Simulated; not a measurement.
## Na_i (void) (0) in a 54-atom cell of GaN (F-43m)

One charge state (0) of a interstitial in GaN (F-43m), run in a cell of 54 host atoms with 1 Na put in.

Calculated with an electronic-structure code; plane-wave PAW DFT, r2SCAN; relaxation and single points of a defect supercell.

## (1) The structure

The cell holds 55 atoms: 27 Ga, 27 N and 1 Na. Its edges and angles: a = 9.542 Å, b = 9.542 Å, c = 9.542 Å, α = 60.0°, β = 60.0°, γ = 60.0°. It derives from GaN (space group F-43m). Nearest the centre at fractional (0.250, 0.250, 0.917): Na55 at 0.00 Å, Ga25 at 1.95 Å, Ga7 at 1.95 Å, Ga19 at 1.95 Å, Ga29 at 1.95 Å, N20 at 2.25 Å, N8 at 2.25 Å, N2 at 2.25 Å.

Structure file:

```xyz
55
Lattice="0.0000 6.7473 6.7473 6.7473 0.0000 6.7473 6.7473 6.7473 0.0000" Properties=species:S:1:pos:R:3 pbc="T T T"
Ga    0.0000    0.0000    0.0000
N     1.1245    1.1245    1.1245
Ga    2.2491    2.2491    0.0000
N     3.3736    3.3736    1.1245
Ga    4.4982    4.4982    0.0000
N     5.6227    5.6227    1.1245
Ga    2.2491    0.0000    2.2491
N     3.3736    1.1245    3.3736
Ga    4.4982    2.2491    2.2491
N     5.6227    3.3736    3.3736
Ga    6.7473    4.4982    2.2491
N     7.8718    5.6227    3.3736
Ga    4.4982    0.0000    4.4982
N     5.6227    1.1245    5.6227
Ga    6.7473    2.2491    4.4982
N     7.8718    3.3736    5.6227
Ga    8.9964    4.4982    4.4982
N    10.1209    5.6227    5.6227
Ga    0.0000    2.2491    2.2491
N     1.1245    3.3736    3.3736
Ga    2.2491    4.4982    2.2491
N     3.3736    5.6227    3.3736
Ga    4.4982    6.7473    2.2491
N     5.6227    7.8718    3.3736
Ga    2.2491    2.2491    4.4982
N     3.3736    3.3736    5.6227
Ga    4.4982    4.4982    4.4982
N     5.6227    5.6227    5.6227
Ga    6.7473    6.7473    4.4982
N     7.8718    7.8718    5.6227
Ga    4.4982    2.2491    6.7473
N     5.6227    3.3736    7.8718
Ga    6.7473    4.4982    6.7473
N     7.8718    5.6227    7.8718
Ga    8.9964    6.7473    6.7473
N    10.1209    7.8718    7.8718
Ga    0.0000    4.4982    4.4982
N     1.1245    5.6227    5.6227
Ga    2.2491    6.7473    4.4982
N     3.3736    7.8718    5.6227
Ga    4.4982    8.9964    4.4982
N     5.6227   10.1209    5.6227
Ga    2.2491    4.4982    6.7473
N     3.3736    5.6227    7.8718
Ga    4.4982    6.7473    6.7473
N     5.6227    7.8718    7.8718
Ga    6.7473    8.9964    6.7473
N     7.8718   10.1209    7.8718
Ga    4.4982    4.4982    8.9964
N     5.6227    5.6227   10.1209
Ga    6.7473    6.7473    8.9964
N     7.8718    7.8718   10.1209
Ga    8.9964    8.9964    8.9964
N    10.1209   10.1209   10.1209
Na    7.8718    7.8718    3.3736
```

The host's dielectric constants go in as inputs: 6.00 for the electrons alone, 10.56 with the ions, computed on the host (DFPT, PBEsol, on the r2SCAN cell), and a cell off the functional's own equilibrium shifts the ionic part.

The cell's shortest repeat is 9.5 Å.

The total moment is held at 1 μB.

## (2) Geometry, r2SCAN

Each atom starts 0.05 Å or so off its site in a random direction: a symmetric start keeps its symmetry, and would miss off-centre moves and Jahn–Teller distortions. Forces are taken on a 2×2×2 shifted mesh. The electron count is odd, so at least one spin is unpaired; this run locks the moment at 1 μB.

File q0_M1.relax/input.yaml:

```yaml
crystal:
  lattice:
    - [0.0, 6.74729083, 6.74729083]
    - [6.74729083, 0.0, 6.74729083]
    - [6.74729083, 6.74729083, 0.0]
  atoms:
    - { symbol: Ga, position: [0.0, 0.0, 0.0] }
    - { symbol: "N", position: [0.08333333, 0.08333333, 0.08333333] }
    - { symbol: Ga, position: [0.0, 0.0, 0.33333333] }
    - { symbol: "N", position: [0.08333333, 0.08333333, 0.41666667] }
    - { symbol: Ga, position: [0.0, 0.0, 0.66666667] }
    - { symbol: "N", position: [0.08333333, 0.08333333, 0.75] }
    - { symbol: Ga, position: [0.0, 0.33333333, 0.0] }
    - { symbol: "N", position: [0.08333333, 0.41666667, 0.08333333] }
    - { symbol: Ga, position: [0.0, 0.33333333, 0.33333333] }
    - { symbol: "N", position: [0.08333333, 0.41666667, 0.41666667] }
    - { symbol: Ga, position: [0.0, 0.33333333, 0.66666667] }
    - { symbol: "N", position: [0.08333333, 0.41666667, 0.75] }
    - { symbol: Ga, position: [0.0, 0.66666667, 0.0] }
    - { symbol: "N", position: [0.08333333, 0.75, 0.08333333] }
    - { symbol: Ga, position: [0.0, 0.66666667, 0.33333333] }
    - { symbol: "N", position: [0.08333333, 0.75, 0.41666667] }
    - { symbol: Ga, position: [0.0, 0.66666667, 0.66666667] }
    - { symbol: "N", position: [0.08333333, 0.75, 0.75] }
    - { symbol: Ga, position: [0.33333333, 0.0, 0.0] }
    - { symbol: "N", position: [0.41666667, 0.08333333, 0.08333333] }
    - { symbol: Ga, position: [0.33333333, 0.0, 0.33333333] }
    - { symbol: "N", position: [0.41666667, 0.08333333, 0.41666667] }
    - { symbol: Ga, position: [0.33333333, 0.0, 0.66666667] }
    - { symbol: "N", position: [0.41666667, 0.08333333, 0.75] }
    - { symbol: Ga, position: [0.33333333, 0.33333333, 0.0] }
    - { symbol: "N", position: [0.41666667, 0.41666667, 0.08333333] }
    - { symbol: Ga, position: [0.33333333, 0.33333333, 0.33333333] }
    - { symbol: "N", position: [0.41666667, 0.41666667, 0.41666667] }
    - { symbol: Ga, position: [0.33333333, 0.33333333, 0.66666667] }
    - { symbol: "N", position: [0.41666667, 0.41666667, 0.75] }
    - { symbol: Ga, position: [0.33333333, 0.66666667, 0.0] }
    - { symbol: "N", position: [0.41666667, 0.75, 0.08333333] }
    - { symbol: Ga, position: [0.33333333, 0.66666667, 0.33333333] }
    - { symbol: "N", position: [0.41666667, 0.75, 0.41666667] }
    - { symbol: Ga, position: [0.33333333, 0.66666667, 0.66666667] }
    - { symbol: "N", position: [0.41666667, 0.75, 0.75] }
    - { symbol: Ga, position: [0.66666667, 0.0, 0.0] }
    - { symbol: "N", position: [0.75, 0.08333333, 0.08333333] }
    - { symbol: Ga, position: [0.66666667, 0.0, 0.33333333] }
    - { symbol: "N", position: [0.75, 0.08333333, 0.41666667] }
    - { symbol: Ga, position: [0.66666667, 0.0, 0.66666667] }
    - { symbol: "N", position: [0.75, 0.08333333, 0.75] }
    - { symbol: Ga, position: [0.66666667, 0.33333333, 0.0] }
    - { symbol: "N", position: [0.75, 0.41666667, 0.08333333] }
    - { symbol: Ga, position: [0.66666667, 0.33333333, 0.33333333] }
    - { symbol: "N", position: [0.75, 0.41666667, 0.41666667] }
    - { symbol: Ga, position: [0.66666667, 0.33333333, 0.66666667] }
    - { symbol: "N", position: [0.75, 0.41666667, 0.75] }
    - { symbol: Ga, position: [0.66666667, 0.66666667, 0.0] }
    - { symbol: "N", position: [0.75, 0.75, 0.08333333] }
    - { symbol: Ga, position: [0.66666667, 0.66666667, 0.33333333] }
    - { symbol: "N", position: [0.75, 0.75, 0.41666667] }
    - { symbol: Ga, position: [0.66666667, 0.66666667, 0.66666667] }
    - { symbol: "N", position: [0.75, 0.75, 0.75] }
    - { symbol: Na, position: [0.25, 0.25, 0.916667] }
  host:
    repeats: [3, 3, 3]
    atoms:
      - { symbol: Ga, position: [0.0, 0.0, 0.0] }
      - { symbol: "N", position: [0.25, 0.25, 0.25] }
basis:
  ecutwfc: 500
  xc_grid: 2
hamiltonian:
  xc: r2scan
  pseudopotentials: { kind: paw, paw: { folder: soft_1 } }
kpoints:
  mp_grid: { grid: [2, 2, 2], shift: [0.5, 0.5, 0.5] }
magnetization:
  spin_polarized: true
  initial_magnetization: 1
  spin_locking: { lock_magnetization: hard }
scf:
  occupations: { method: fixed }
  max_iter: 80
output:
  forces: true
  charged_corrections:
    epsilon: 6.0
    static_epsilon: 10.56
    defect_position: [0.25, 0.25, 0.916667]
relax:
  f_tol: 0.02
  max_steps: 80
  random_displacement: { amplitude: 0.05, seed: 3491 }
checkpoint:
  write: "../q0_M1.relax.run"
  compress: false
  write_wavefunctions: true
  write_every: 100000
```

Command:

```console
$ dft run input.yaml --threads 4 --pin off --max-ram 7536MiB --backend cpu --events-out ev --progress --plain --runs-dir out
```

Numbers of over 12 decimals in the logs are rounded to 6 here.

Output:

```text
[... repeated set-up lines and file paths are left out, and long positions are rounded to six places ...]
Warning: This run holds its total moment fixed (magnetization.spin_locking.lock_magnetization: hard) and mixes its density by anderson or broyden (scf.mixing.algorithm, typed or taken by auto). [...]
Engine: dft, aarch64-unknown-linux-gnu
Pseudopotentials: kind: paw
Pseudopotential: Ga, paw, valence charge 13, recommended cutoff 500 eV (meta_gga), soft_1/Ga.paw
Pseudopotential: N, paw, valence charge 5, recommended cutoff 500 eV (meta_gga), soft_1/N.paw
Pseudopotential: Na, paw, valence charge 9, recommended cutoff 500 eV (meta_gga), soft_1/Na.paw
Functional definition: r2SCAN
  parameter k0 = 0.174
  parameter k1 = 0.065
  parameter a1 = 4.9479
  exchange = r2scan_x(k0 = k0, k1 = k1, a1 = a1)
  correlation = r2scan_c
Crystal: 55 atoms, lattice volume = 614.353 Å³
Basis set: ecut = 500 eV, 15593 PW (Γ), exchange–correlation on 144×144×144 points (8 copies of the dense FFT grid, shifted against one another)
Bands: 303, of which v1, the nominal top of the filled ones, is band 248 counted from 1 (247 counted from 0)
Symmetry: 1 space group operations
k-points: 4 of 8 (time reversal used)
Non-local potential: Ga, projectors of the file, l = 0: 2, l = 1: 2, l = 2: 3, l = 3: 1
Non-local potential: N, projectors of the file, l = 0: 2, l = 1: 2, l = 2: 1
Non-local potential: Na, projectors of the file, l = 0: 3, l = 1: 2, l = 2: 1
PAW form: soft (Blöchl's): semilocal exchange-correlation on the pseudo side does not see the compensation charge
PAW frozen core: Ga, regenerated for the run's functional (the file was generated under x = pbe(κ = 0.804, μ = 0.219515), c = pbe(β = 0.066725))
PAW frozen core: N, regenerated for the run's functional (the file was generated under x = pbe(κ = 0.804, μ = 0.219515), c = pbe(β = 0.066725))
PAW frozen core: Na, regenerated for the run's functional (the file was generated under x = pbe(κ = 0.804, μ = 0.219515), c = pbe(β = 0.066725))
PAW one-centre angular grid: Ga, 590 points (default); XC on 160 Gauss nodes
PAW one-centre angular grid: N, 302 points (default); XC on 160 Gauss nodes
PAW one-centre angular grid: Na, 302 points (default); XC on 317 of its mesh's 2451 points in the sphere
Initial density: superposition of atomic densities (chi_scale 0.1, normalization cell, long waves kept (reshape's long-wave potential 0.20 eV rms))
Starting moments: Σ|m| = 1 μB on 55 of 55 sites
Initial wavefunctions: pseudopotential atomic-orbital guess
Functional: x = r2scan, c = r2scan; τ floored in thin density (d = 2e-4 eV/Å³)
SCF iter   1: F=—  HF=-114253.162429 eV  |F-HF|=—  |Δ(HF+E_count)|=         —  Δρ=5.87e-2 (↑5.65e-2 ↓5.87e-2)  dr2=6.88e1  dr2_τ=1.93e0  dr2_m=2.96e-2  M=1.000 μB ∫|m|=1.039 μB  β_m=1.20  ethr=3.10e-3  ⟨swp⟩=4.9  Hψ=6858  notcnv=0  defer=410
preconditioner: auto → Resta (q_TF=auto, 2.632 Å⁻¹)  ε∞=4.4  [insulator: Δε(μ)=0.601 eV  Ē_g=17.934 eV  n_scr=168 (ndim 8)  ℏωp=33.1 eV  f_vac=0.000  ε∞_Penn≈4.4]
spin=Collinear: Resta preconditioning applied to the charge; magnetization (m = ρ↑ − ρ↓) channel mixes plain (no charge-response kernel on spin).
SCF iter   2: F=—  HF=-114242.012376 eV  |F-HF|=—  |Δ(HF+E_count)|=    1.12e1  Δρ=3.70e-2 (↑3.70e-2 ↓3.66e-2)  dr2=2.55e1  dr2_τ=9.70e-2  dr2_m=9.88e-4  M=1.000 μB ∫|m|=1.089 μB  β_m=1.20  ethr=3.10e-3  ⟨swp⟩=2.0  Hψ=3953  notcnv=0  defer=407  κ⁻¹=1.0e0(r=1)
SCF iter   3: F=—  HF=-114239.687706 eV  |F-HF|=—  |Δ(HF+E_count)|=    2.32e0  Δρ=1.67e-2 (↑1.63e-2 ↓1.67e-2)  dr2=3.99e0  dr2_τ=2.27e-2  dr2_m=1.09e-3  M=1.000 μB ∫|m|=1.097 μB  β_m=1.20  ethr=3.10e-3  ⟨swp⟩=2.1  Hψ=3677  notcnv=0  defer=418  κ⁻¹=7.7e-2(r=2)
SCF iter   4: F=—  HF=-114239.605207 eV  |F-HF|=—  |Δ(HF+E_count)|=   8.25e-2  Δρ=9.26e-3 (↑9.26e-3 ↓9.00e-3)  dr2=1.20e0  dr2_τ=1.14e-2  dr2_m=3.69e-4  M=1.000 μB ∫|m|=1.085 μB  β_m=1.20  ethr=8.06e-4  ⟨swp⟩=2.0  Hψ=2447  notcnv=0  defer=422  κ⁻¹=1.1e-2(r=3)
SCF iter   5: F=—  HF=-114239.531155 eV  |F-HF|=—  |Δ(HF+E_count)|=   7.41e-2  Δρ=2.37e-3 (↑2.37e-3 ↓1.97e-3)  dr2=7.00e-2  dr2_τ=4.31e-4  dr2_m=6.72e-4  M=1.000 μB ∫|m|=1.081 μB  β_m=1.20  ethr=2.42e-4  ⟨swp⟩=2.0  Hψ=2785  notcnv=0  defer=425  κ⁻¹=2.7e-4(r=4)
SCF iter   6: F=—  HF=-114239.559964 eV  |F-HF|=—  |Δ(HF+E_count)|=   2.88e-2  Δρ=1.71e-3 (↑1.40e-3 ↓1.71e-3)  dr2=3.07e-2  dr2_τ=1.85e-4  dr2_m=3.10e-4  M=1.000 μB ∫|m|=1.092 μB  β_m=1.20  ethr=1.41e-5  ⟨swp⟩=2.6  Hψ=3297  notcnv=0  defer=428  κ⁻¹=2.6e-4(r=5)
SCF iter   7: F=—  HF=-114239.580427 eV  |F-HF|=—  |Δ(HF+E_count)|=   2.05e-2  Δρ=4.86e-4 (↑4.86e-4 ↓4.41e-4)  dr2=2.64e-3  dr2_τ=1.98e-5  dr2_m=5.02e-5  M=1.000 μB ∫|m|=1.094 μB  β_m=1.20  ethr=6.21e-6  ⟨swp⟩=2.1  Hψ=4015  notcnv=0  defer=428  κ⁻¹=2.5e-5(r=6)
SCF iter   8: F=—  HF=-114239.580586 eV  |F-HF|=—  |Δ(HF+E_count)|=   1.59e-4  Δρ=2.26e-4 (↑2.26e-4 ↓2.11e-4)  dr2=6.84e-4  dr2_τ=4.45e-6  dr2_m=3.04e-6  M=1.000 μB ∫|m|=1.087 μB  β_m=1.20  ethr=5.33e-7  ⟨swp⟩=2.1  Hψ=4361  notcnv=0  defer=428  κ⁻¹=1.2e-5(r=7)
[...]
SCF 1 converged in 12 iterations: F = -114239.580856 eV  dr2 = 1.41e-6
  greatest PAW one-centre occupation: 1.002 electrons in one spin orbital (limit 2), on the Na atom at site 54 (counted from 0), in its partial waves of l = 1
relax step   1: F+E_penalty+E_count = -114239.58085593 eV  Δ(F+E_penalty+E_count) = +0.000e0 eV  max|allowed force component| = 4.978e0 eV/Å  Δτ_max = 0.0000 Å  (12 SCF iters, dr2 threshold 1.00e-5 eV, accepted)
[...]
relax step   2: F+E_penalty+E_count = -114243.43449728 eV  Δ(F+E_penalty+E_count) = -3.854e0 eV  max|allowed force component| = 1.905e0 eV/Å  Δτ_max = 0.1733 Å  (8 SCF iters, dr2 threshold 1.00e-4 eV, accepted)
relax step   3: F+E_penalty+E_count = -114244.17304329 eV  Δ(F+E_penalty+E_count) = -7.385e-1 eV  max|allowed force component| = 6.631e-2 eV/Å  Δτ_max = 0.0981 Å  (8 SCF iters, dr2 threshold 1.00e-4 eV, accepted)
[...]
relax step   4: F+E_penalty+E_count = -114244.17410620 eV  Δ(F+E_penalty+E_count) = -1.063e-3 eV  max|allowed force component| = 7.765e-3 eV/Å  Δτ_max = 0.0040 Å  (8 SCF iters, accepted)
NSCF: frozen V_eff on 4 k-points
the band table was solved once a step of the walk had ended and its energy, with any forces and stress, was formed, with the checks that follow a solve (9380 applications of the Hamiltonian). They found nothing against the state; [...]
iter 1 solved again at ethr=3.37e-12 eV; its pass at ethr=3.10e-3 eV (dr2=1.67e-8 eV) is discarded
SCF iter   1: F=—  HF=-114244.174106 eV  |F-HF|=—  |Δ(HF+E_count)|=         —  Δρ=1.17e-6 (↑1.17e-6 ↓1.14e-6)  dr2=1.66e-8  dr2_τ=1.01e-10  dr2_m=1.20e-11  M=1.000 μB ∫|m|=1.088 μB  β_m=1.20  ethr=3.37e-12  ⟨swp⟩=2.2  Hψ=8680  notcnv=0
SCF iter   2: F=-114244.174106 eV  HF=-114244.174106 eV  |F-HF|=2.67e-8  |Δ(HF+E_count)|=   2.61e-8  Δρ=9.08e-7 (↑9.03e-7 ↓9.08e-7)  dr2=1.05e-8  dr2_τ=5.90e-11  dr2_m=6.64e-13  M=1.000 μB ∫|m|=1.088 μB  ethr=3.36e-12  ⟨swp⟩=2.0  Hψ=4436  notcnv=0
SCF 5 converged in 2 iterations: F = -114244.174106 eV  dr2 = 1.05e-8
NSCF: frozen V_eff on 4 k-points
the band table was solved once a step of the walk had ended and its energy, with any forces and stress, was formed, with the checks that follow a solve (7187 applications of the Hamiltonian). They found nothing against the state; [...]
SCF converged after 2 iterations
Stability not checked: this state was not tested for a lower state beside it, because the mixer in use, unlike msr1, does not test its closes by its own steps (another_mixer; see scf.mixing.algorithm and scf.lower_state_search)
Magnetization: 1.0000 μB (248.0000 up, 247.0000 down)
Absolute magnetization: 1.0436 μB (∫|ρ↑−ρ↓|, with the PAW one-centre terms)
Spin contamination: 0.0003 ħ² per cell (⟨S²⟩ above its minimum at these occupations)
Per-site moments (μB) at R_I (Å): [(0.00218123, 0.802220), (0.020043, 0.805793), (0.00197228, 0.802275), [... 52 left out ...]
Free energy (F): -114244.174106 eV
Harris-Foulkes:  -114244.174106 eV  (|F-HF|=2.67e-8)
Internal energy: -114244.174106 eV  (E = F + TS)
E sigma→0 (E₀):  -114244.174106 eV
Fermi energy:    12.931290 (↑ 13.392841, ↓ 9.624034) eV
--- Per-component energies (eV) ---
  E_band       = -477.091061
  E_kinetic    = 6628.337459
  E_local      = -39087.694352  (includes V_loc(G=0)·N_el)
  E_nonlocal   = -1153.196765
  E_hartree    = 24535.817490
  E_xc         = -3173.154141
  E_vxc        = -3846.938053  (∫ρ·V_xc dr)
  E_paw        = -58106.313174  (= ΣΔE_a)
  E_vpaw       = -12300.270048  (= ΣTr[D̂ρ^β])
  E_aug_tail   = 0.000514  (compensation charges beyond the density's cutoff)
  E_vtau       = 211.034541  (kinetic-family band-sum trace: ∫τ·v_τ [+ j·A + Jᵃ·Aᵃ] dr)
  E_ewald      = -43869.513857
  E_core_change = -18.457281  (= ΣΔE_core)
  E_smearing   = -0.000000  (= −TS)
  E_closure    = -0.000000  (closes the sum)
  Σ components = -114244.174106   (vs F -114244.174106, Δ=0.00e0)
--- Forces (eV/Å), atoms counted from 1 ---
  atom   1  Ga    -0.00158295    -0.00176197     0.00233254
  atom   2  N      0.00285540     0.00212176    -0.00542908
  [... 4 atoms left out ...]
  atom   7  Ga     0.00112207    -0.00022218    -0.00100451
  atom   8  N      0.00232209    -0.00085838    -0.00149549
  [... 3 atoms left out ...]
  atom  12  N      0.00269487    -0.00536003     0.00284717
  [... 6 atoms left out ...]
  atom  19  Ga     0.00114681     0.00137115     0.00096522
  atom  20  N     -0.00067667     0.00182066     0.00050359
  [... 4 atoms left out ...]
  atom  25  Ga    -0.00778673    -0.00749581    -0.00638991
  [... 3 atoms left out ...]
  atom  29  Ga     0.00014879     0.00073451     0.00063300
  atom  30  N     -0.00107536    -0.00101778     0.00139377
  [... 24 atoms left out ...]
  atom  55  Na     0.00054274     0.00060730     0.00259552
  max |Σ_I F_I| component: 2.96e-3 eV/Å
--- Band table (eV; the first three rows and the last of 8) ---
  k-point 0 ↑: bands = ["-44.1194", "-14.7191", "-14.7187", "-14.7187", [... 295 left out ...] "20.1206", "20.1208", "20.1448", "20.3321"]
  k-point 1 ↑: bands = ["-44.1194", "-14.7191", "-14.7187", "-14.7187", [... 295 left out ...] "19.3832", "19.6487", "19.7559", "19.8252"]
  [... further k-points left out ...]
--- Relaxed structure (4 steps of the walk, 4 accepted, 0 SCFs on fresh bases) ---
  F+E_penalty+E_count = -114244.17410620 eV   max|allowed force component| = 7.765e-3 eV/Å
  atoms:
    - { symbol: Ga, position: [-0.000155, -0.000266, 4.6100198875664617e-5] }
    - { symbol: N, position: [0.083501, 0.083372, 0.083519] }
    [... 4 atoms left out ...]
    - { symbol: Ga, position: [-0.029419, 0.342861, 0.010277] }
    - { symbol: N, position: [0.083527, 0.416133, 0.083531] }
    [... 3 atoms left out ...]
    - { symbol: N, position: [0.083506, 0.416086, 0.750811] }
    [... 6 atoms left out ...]
    - { symbol: Ga, position: [0.342967, -0.029576, 0.010268] }
    - { symbol: N, position: [0.416236, 0.083356, 0.083558] }
    [... 4 atoms left out ...]
    - { symbol: Ga, position: [0.342985, 0.342827, 0.010291] }
    [... 3 atoms left out ...]
    - { symbol: Ga, position: [0.342975, 0.342855, 0.637875] }
    - { symbol: N, position: [0.416266, 0.416101, 0.750811] }
    [... 24 atoms left out ...]
    - { symbol: Na, position: [0.249876, 0.249720, 0.917184] }
```

It took 11 min on 4 threads of Arm Neoverse V1, shared host; peak memory 6.2 GiB.

The steps of the relaxation:

| step | energy less that of the first step (eV) | largest force component (eV/Å) |
| --- | --- | --- |
| 1 | 0.0000 | 4.9778 |
| 2 | -3.8536 | 1.9053 |
| 3 | -4.5922 | 0.0663 |
| 4 | -4.5933 | 0.0078 |

The atoms that moved most (Å, from the sites as typed, ahead of the random displacement, the mean shift of all atoms taken out):

| atom | dx | dy | dz | length |
| --- | --- | --- | --- | --- |
| Ga25 | 0.132 | 0.132 | 0.132 | 0.228 |
| Ga19 | -0.132 | 0.132 | -0.132 | 0.228 |
| Ga7 | 0.132 | -0.132 | -0.132 | 0.228 |
| Ga29 | -0.132 | -0.132 | 0.132 | 0.228 |
| N26 | 0.065 | 0.065 | 0.064 | 0.112 |
| N32 | -0.064 | 0.064 | -0.064 | 0.112 |
| N44 | 0.064 | -0.064 | -0.064 | 0.111 |
| N28 | -0.064 | -0.064 | 0.064 | 0.111 |

The largest force component ends at 0.0078 eV/Å, within the tolerance of 0.02 eV/Å. The energy fell by 4.59 eV, counted from the randomly displaced start.

Neighbours of Na55 at the end:

| atom | distance (Å) |
| --- | --- |
| Ga7 | 2.176 |
| Ga19 | 2.176 |
| Ga29 | 2.176 |
| Ga25 | 2.176 |
| N2 | 2.245 |
| N20 | 2.245 |
| N24 | 2.245 |
| N12 | 2.245 |
| N8 | 2.245 |
| N30 | 2.245 |

(Continued in part 2 of 2.)

[Logs are printed without paths, hosts, clocks, repeated set-up lines and the standing remarks that a program may print on its own settings, such as how far it seeks lower states.]

[Hosts, paths, dates, database ids (printed as entryN), source tags and the programs' standing remarks are cut or masked in the printed files.]

[A defect's name tells the site on which it was built; relaxed atoms can leave that site.]

[For some hosts the program warned that the k-mesh of the response run may be too coarse for force constants and the static dielectric constant; such warnings are not shown here.]
